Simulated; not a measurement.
# Al2O3 (R-3c): V_O, q = +2, part 2 of 2

Aim: the structure, spin and electronic states of V_O in Al2O3 (R-3c) with charge +2. The model is a cell of 80 host atoms with 1 O taken out.

Plane-wave PAW DFT, PBEsol; relaxation and single points of a defect supercell at fixed charge in a uniform background.

So far: Set-up; Relaxation, PBEsol.

### 3. Single point on the relaxed structure

Level of this step: plane-wave PAW DFT, PBEsol; single point of a charged defect supercell on the structure relaxed with PBEsol; PAW set soft_1.

The relaxed structure is kept and the sampling changed to a 2×2×2 shifted mesh. This run also reports how far each state near the gap is spread.

The sampling is now a 2×2×2 shifted mesh.

File qp2.point/input.yaml:

```yaml
crystal:
  checkpoint: "../qp2.relax.run"
  host: checkpoint
total_charge: 2
basis:
  ecutwfc: 420
  xc_grid: 2
hamiltonian:
  xc: pbesol
  pseudopotentials: { kind: paw, paw: { folder: soft_1 }, xc_functional: pbe }
kpoints:
  mp_grid: { grid: [2, 2, 2], shift: [0.5, 0.5, 0.5] }
scf:
  occupations: { method: fermi_dirac, width: 0.01 }
  max_iter: 60
output:
  forces: true
  eigenvalues: true
  charged_corrections:
    epsilon: [3.29, 3.29, 3.26]
    static_epsilon: [9.66, 9.66, 11.75]
    defect_position: [0.625, 0.277916, 0.472084]
  eigenstates: { localisation: true }
  populations: true
  band_densities: [{ bands: [v1, v1] }, { bands: [c1, c1] }]
  write_density: true
  write_potential: true
  volumetric_format: npy
  elf: true
checkpoint:
  read: "../qp2.relax.run"
  write: "../qp2.point.run"
  compress: false
  write_wavefunctions: false
  write_every: 100000
```

Launch:

```
$ dft run input.yaml --threads 4 --pin off --max-ram 7536MiB --backend cpu --events-out ev --progress --plain --runs-dir out
```

Numbers of over 12 decimals in the logs are rounded to 6 here.

Log:

```text
[...]
Warning: at least one further symmetry operation maps every atom of the structure, as the run holds it, onto an atom to within 2.13e-5 (fractional), and is not used: no operation is sought that the atoms, as the run holds them, miss by more than 2.00e-5, [...]
crystal.checkpoint: the structure is that of <dir>, a `relax` run, at its step 5: its result, under pbesol at a charge of 2 e; 79 atoms read, 0 with a starting moment; crystal.structure_sha256 for this input is
[...]
Crystal: 79 atoms, lattice volume = 654.364 Å³
Basis set: ecut = 420 eV, 12761 PW (Γ), exchange–correlation on 144×144×144 points (8 copies of the dense FFT grid, shifted against one another)
Bands: 267, of which v1, the nominal top of the filled ones, is band 188 counted from 1 (187 counted from 0)
Symmetry: 1 space group operations
[...]
k-points: 4 of 8 (time reversal used)
[...]
Stability of the state it starts from, as read at its close in the unpolarized treatment: not read negative (Ritz values of 1 − χ₀K, real part plus size of imaginary part, from 1.1 to 1.6, by its mixing steps under no symmetry)
[...]
iter 1 solved again at ethr=3.33e-7 eV; its pass at ethr=3.10e-3 eV (dr2=1.25e-3 eV) is discarded
[...]
SCF iter   6: F=-43286.665131 eV  HF=-43286.665131 eV  |F-HF|=7.36e-9  |Δ(HF+E_count)|=   9.15e-8  Δρ=1.98e-6  dr2=2.56e-8  ethr=2.66e-11  ⟨swp⟩=13.2  Hψ=7986  notcnv=0
SCF 1 converged in 6 iterations: F = -43286.665131 eV  dr2 = 2.56e-8
[...]
SCF converged after 6 iterations
Free energy (F): -43286.665131 eV
[...]
Internal energy: -43286.665131 eV  (E = F + TS)
E sigma→0 (E₀):  -43286.665131 eV
Fermi energy:    9.731919 eV
[...]
--- Forces (eV/Å), atoms counted from 1 ---
  atom   1  Al     0.00195215    -0.00184485     0.00902321
  atom   2  Al     0.03372676    -0.00478693     0.00316440
  [... 13 atoms left out ...]
  atom  16  O      0.00032992    -0.00998103     0.00146208
  [... 1 atom left out ...]
  atom  18  O     -0.01053440     0.00079130    -0.00674571
  [... 22 atoms left out ...]
  atom  41  Al    -0.01258983    -0.03046056    -0.00371018
  [... 3 atoms left out ...]
  atom  45  O      0.01952251     0.00338201    -0.00525982
  [... 6 atoms left out ...]
  atom  52  Al    -0.00963343     0.01611320     0.01141567
  atom  53  Al    -0.00997145     0.01875663    -0.01140725
  [... 2 atoms left out ...]
  atom  56  O     -0.01349666    -0.01587006     0.00555049
  atom  57  O      0.00463503     0.00905943     0.00857911
  [... 21 atoms left out ...]
  atom  79  O      0.00910221    -0.00561981    -0.00039888
  max |Σ_I F_I| component: 5.93e-6 eV/Å
[...]
F Makov-Payne    = n/a  (the rows are of the electrons' constant alone; dft place-levels tells what screens the charge)
[...]
--- Band table (eV) ---
[...]
[... further k-points left out ...]
--- Löwdin populations: 79 sites ---
  site symbol       q [e]
     0     Al      1.7079
     1     Al      1.7001
  [... 13 atoms left out ...]
    15      O      6.7544
  [... 1 atom left out ...]
    17      O      6.7503
  [... 22 atoms left out ...]
    40     Al      1.7001
  [... 3 atoms left out ...]
    44      O      6.7699
  [... 6 atoms left out ...]
    51     Al      1.6964
    52     Al      1.6964
  [... 2 atoms left out ...]
    55      O      6.7699
    56      O      6.7503
  [... 21 atoms left out ...]
    78      O      6.7544
  spilling = 0.007907 (of n_electrons = 376.000000)
--- Band densities, each state counted as filled ---
  window                                       electrons  max residual (eV)  cut levels
  bands: [v1, v1]                               2.000000             2.1e-9           0
  bands: [c1, c1]                               2.000000             1.3e-4           0
```

Wall time 24 s (4 threads of Intel Xeon 6975P-C (Granite Rapids), shared host); peak memory 3.4 GiB; 90 s of CPU time.

Under PBEsol at a 2×2×2 shifted mesh the largest force component on this structure is 0.03 eV/Å.

States next to the filling edge at the first k-point, on the run's own zero (eigenstates.tsv). The participation number counts the atoms that a state is spread over, of 79; bands count from 0.

```csv
spin,band,energy (eV),occupation,participation,largest share on,share
both,182,7.705,2.00,33.6,O5,0.06
both,183,7.712,2.00,35.7,O27,0.06
both,184,7.755,2.00,36.6,O29,0.05
both,185,7.780,2.00,30.4,O66,0.07
both,186,7.910,2.00,41.3,O69,0.04
both,187,7.922,2.00,41.7,O68,0.04
both,188,11.539,0.00,11.7,Al2,0.17
both,189,15.032,0.00,73.0,Al2,0.03
both,190,15.629,0.00,10.3,Al2,0.20
both,191,16.165,0.00,20.4,Al52,0.10
both,192,16.309,0.00,44.2,Al52,0.06
```

Under PBEsol at the first k-point of a 2×2×2 shifted mesh, the highest filled state is spread over 42 of 79 atoms, and the lowest empty one, 3.62 eV above it, is spread over 12 of 79 atoms.

Löwdin populations of the atoms near the centre, and their excess over far atoms of the same element, which can also hold differences between inequivalent host sites (the log counts sites from 0):

```csv
atom,distance from the centre (Å),electrons,excess
Al41,2.09,1.700,-0.015
Al2,2.09,1.700,-0.015
Al53,2.11,1.696,-0.018
Al52,2.12,1.696,-0.018
O16,2.38,6.754,-0.018
O79,2.38,6.754,-0.018
O57,2.52,6.750,-0.022
O18,2.52,6.750,-0.022
```

Smooth density of the highest filled band in the ac plane at fractional y = 0.278, through the centre, with atoms of Al and O within 0.45 Å of it.

Ten steps, logarithmic in the rise over the least value, from '0' (0.000 Å⁻³) to '9' (0.066 Å⁻³), each cell a mean:
```
0159821014775201598310268852
0026752002454200267521135542
0012443100121000024431001210
1211111100000001001111000000
2332000000000122210000000001
1343200000000112321000001110
0134310000000000232000000100
0012210000000000021000000000
0000111111000000011001100000
1221000234200000000002332000
1465300135530000000001465200
0378510025652000000000377520
0048710014663100000000146520
0036852012343100000000023320
0013553100111000000000001100
1100122100000000000000000000
1221000000000112100000000000
1222100000110012220000001000
0012100000000001121000000100
0001100000000000011000000000
0000000110000000000011210000
0111000233210001110012453100
1343200147641013431002587520
0367410037974113774101489841
```
Columns run along a (10.1 Å), rows up along c (10.1 Å). Atoms in or near the plane, at fractional coordinates: Al at (0.32, 0.32), O at (0.38, 0.02), O at (0.12, 0.47), Al at (0.32, 0.82), O at (0.38, 0.53), O at (0.13, 0.97), Al at (0.85, 0.30), O at (0.88, 0.03), Al at (0.82, 0.82), O at (0.87, 0.52), O at (0.62, 0.97).

Smooth density of the lowest empty band in the ac plane at fractional y = 0.278, through the centre, with atoms of Al and O within 0.45 Å of it.

Ten steps, logarithmic in the rise over the least value, from '0' (0.00 Å⁻³) to '9' (0.18 Å⁻³), each cell a mean:
```
0001100000100000121000000000
0000100000000000011000000000
0000000000000000000000000000
0000000000000000000000000000
0000000000000000000000000000
0000000000000011000000000000
0000000000000001210000000000
0000000000000122110000000000
0000000000013455553100000000
0000012102114677877510001110
0000012323534788998751422321
1123212332663689999874463332
1134421222363579999987355222
1012221111022268999999633201
0000000000000025789999851100
0000000000000001467888862000
0000000000000012124567752000
0000000000000001210244441000
0000000000000010010011210000
0000000000000001100000000000
0000000000000000000000000000
0000000000000000000000000000
0000000000000000000000000000
0011000000000000121000000000
```
Columns run along a (10.1 Å), rows up along c (10.1 Å). Atoms in or near the plane, at fractional coordinates: Al at (0.32, 0.32), O at (0.38, 0.02), O at (0.12, 0.47), Al at (0.32, 0.82), O at (0.38, 0.53), O at (0.13, 0.97), Al at (0.85, 0.30), O at (0.88, 0.03), Al at (0.82, 0.82), O at (0.87, 0.52), O at (0.62, 0.97).

ELF in the ac plane at fractional y = 0.278, through the centre, with atoms of Al and O within 0.45 Å of it. It is the smooth field of the valence electrons, not physical close to the nuclei.

Values, 13 rows by 16 columns, each cell a mean:
```
0.30 0.69 0.59 0.71 0.28 0.70 0.79 0.51 0.31 0.68 0.60 0.71 0.29 0.70 0.78 0.46
0.14 0.23 0.56 0.74 0.34 0.12 0.31 0.18 0.12 0.23 0.57 0.72 0.31 0.11 0.27 0.16
0.58 0.53 0.16 0.12 0.10 0.08 0.12 0.23 0.55 0.52 0.16 0.11 0.09 0.08 0.11 0.24
0.42 0.78 0.57 0.08 0.03 0.10 0.27 0.20 0.43 0.80 0.61 0.09 0.04 0.10 0.23 0.18
0.10 0.28 0.32 0.14 0.26 0.16 0.08 0.13 0.13 0.40 0.45 0.15 0.24 0.13 0.06 0.07
0.47 0.67 0.47 0.20 0.65 0.75 0.52 0.17 0.07 0.07 0.11 0.27 0.70 0.73 0.42 0.12
0.51 0.68 0.63 0.50 0.37 0.77 0.80 0.60 0.18 0.05 0.04 0.18 0.58 0.78 0.80 0.37
0.14 0.51 0.71 0.81 0.30 0.41 0.60 0.33 0.13 0.07 0.03 0.08 0.23 0.54 0.64 0.31
0.35 0.27 0.22 0.41 0.19 0.02 0.08 0.18 0.38 0.34 0.09 0.04 0.10 0.06 0.07 0.16
0.56 0.76 0.44 0.06 0.05 0.12 0.23 0.22 0.57 0.77 0.41 0.04 0.07 0.17 0.25 0.20
0.19 0.56 0.63 0.15 0.05 0.06 0.13 0.13 0.18 0.53 0.52 0.11 0.06 0.06 0.14 0.17
0.20 0.34 0.21 0.15 0.47 0.43 0.15 0.06 0.23 0.36 0.20 0.19 0.55 0.47 0.17 0.06
0.56 0.75 0.71 0.29 0.56 0.79 0.73 0.27 0.57 0.75 0.72 0.29 0.59 0.79 0.74 0.26
```
Columns run along a (10.1 Å), rows up along c (10.1 Å). Atoms in or near the plane, at fractional coordinates: Al at (0.32, 0.32), O at (0.38, 0.02), O at (0.12, 0.47), Al at (0.32, 0.82), O at (0.38, 0.53), O at (0.13, 0.97), Al at (0.85, 0.30), O at (0.88, 0.03), Al at (0.82, 0.82), O at (0.87, 0.52), O at (0.62, 0.97).

From the caveats of place-levels on the PBEsol run of this state at a 2×2×2 shifted mesh, each cut to its opening words:

- charge +2: it parts from the run that its charge is read beside by 2 carriers, of which the mean alone is read, by its potential at epsilon [3.29, 3.29, 3.26], taken for [...]
- charge +2: its displacements don't fall off away from the defect: farther atoms stand 0.016 Å off the host's places

### 4. What came out

| Item | Value |
| --- | --- |
| charge | +2 |
| total moment | none, the run has no spin polarisation |
| energy gained in the first finished relaxation of this state as set up | 4.57 eV, from the randomly displaced start |
| largest displacement from the ideal sites | 0.26 Å |
| atoms nearest to the centre | Al 2.09, Al 2.09, Al 2.11, Al 2.12, O 2.38, O 2.38 Å |
| correction by place-levels, image charge and alignment (PBEsol) | 0.63 eV |
| highest filled state at the first k-point | spread over 42 of 79 atoms |
| lowest empty state at the first k-point | 3.62 eV above it, spread over 12 of 79 atoms |

What this shows: At charge +2 the cell relaxes by 4.57 eV from its start (a figure that depends in part on that start) in its first finished relaxation; after the last one (PBEsol) atoms stand up to 0.26 Å from the ideal sites; at the first k-point the highest filled state is spread over 42 of 79 atoms and the lowest empty one lies 3.62 eV above it. place-levels (PBEsol) holds charge +2 at 0 μB, and puts (+2/+1) at 2.17 eV above the valence top, with a gap of 6.60 eV. The energy fell by 4.572 eV from the randomly displaced start; against the sites as typed, Al41 ends farthest off, by 0.26 Å, once the mean shift is taken out. Against a neutral run at the same places, place-levels reads the difference in charge as narrow (0.98 Å where it is widest against the cell, wide from 1.34 Å); the carrier so read can be that of either run. Limits: PBEsol makes the gap too small and tends to spread out bound carriers.

[Logs are printed without paths, hosts, clocks, repeated set-up lines and the standing remarks that a program may print on its own settings, such as how far it seeks lower states.]

[Hosts, paths, dates, database ids (printed as entryN), source tags and the programs' standing remarks are cut or masked in the printed files.]

[A defect's name tells the site on which it was built; relaxed atoms can leave that site.]

[For some hosts the program warned that the k-mesh of the response run may be too coarse for force constants and the static dielectric constant; such warnings are not shown here.]
